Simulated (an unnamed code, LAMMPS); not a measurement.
**What do other settings change for glassy 61Al2O3-39P2O5 (mol %) (104 atoms)?**

Density of this cell: 2.80 g/cm³. The cell holds 104 atoms: 22 Al, 14 P and 68 O. Cell: a = 10.789 Å, b = 10.789 Å, c = 10.789 Å, α = 90.0°, β = 90.0°, γ = 90.0°. 104 atoms (22 Al, 14 P, 68 O) placed at random at 2.66 g/cm³, melted at 4000 K for 10 ps at fixed volume with the Morse and Coulomb pair potential with partial charges (Pedone, Malavasi, Menziani, Cormack and Segre, J. Phys. Chem. B 110, 11780 (2006)). Quenched from 4000 K to 300 K at 50 K/ps and fixed volume, held 10 ps at zero pressure.

Geometry: as in the input.

Reference run: Kohn-Sham DFT, PBE, PAW (set soft_2), plane waves (unnamed code), cutoff 420 eV, Γ point, fermi-dirac smearing of 0.05 eV.

```
r.m.s. force component                           : 1.278 eV/Å
pressure                                         : 5.991 GPa
gap (highest filled to lowest empty level) : 3.398 eV
SCF cycles                                       : 9
time                                             : 25 s on 4 threads of Arm Neoverse V2, shared host
```

**Question.** The same geometry is run again with each of these changes. How far do the results move, and how long does each run take?
- functional HSE06
- functional r2SCAN (500 eV)
- functional LDA
- functional HSE06, support functions
- functional PBE0
- functional PBEsol
- functional B3LYP

Differences are against the plane-wave reference (Kohn-Sham DFT, PBE, PAW (set soft_2), plane waves), whose r.m.s. force component is 1.28 eV/Å. Times are for 4 threads of Arm Neoverse V2, shared host. The reference's time includes grids, which some other runs skip.

```
                                run  Δ force, r.m.s. (meV/Å)  share of r.m.s. force (%)  Δ pressure (GPa)  Δ gap (eV)  cycles     time  host memory (GiB)
                          reference                        -                          -                 -           -       9     25 s                1.6
                   functional HSE06                      248                       19.4             -5.77        1.75      16  5.6 min                3.9
         functional r2SCAN (500 eV)                      184                       14.4             -5.52       0.633       9     48 s                3.3
                     functional LDA                      187                       14.6             -8.22      -0.128      10     24 s                1.5
functional HSE06, support functions                      248                       19.4             -5.78        1.75      13   18 min                 11
                    functional PBE0                      249                       19.5             -5.86        2.52      16  5.7 min                3.9
                  functional PBEsol                     65.3                       5.11             -3.36     -0.0655      10     25 s                1.6
                   functional B3LYP                      218                       17.0             -3.77        2.07      17  5.3 min                3.9
```

Among the changes of functional, dispersion, potentials or spin set against this reference that can be judged, functional PBE0 moves the forces most, by 249 meV/Å r.m.s. (20 %). Left aside here: functional HSE06, support functions (248 meV/Å). The gap changes by +1.75 eV with HSE06. 

[Logs are printed without paths, hosts, clocks, repeated set-up lines and the standing remarks that a program may print on its own settings, such as how far it seeks lower states.]

[Hosts, paths, dates, database ids (printed as entryN), source tags and the programs' standing remarks are cut or masked in the printed files.]
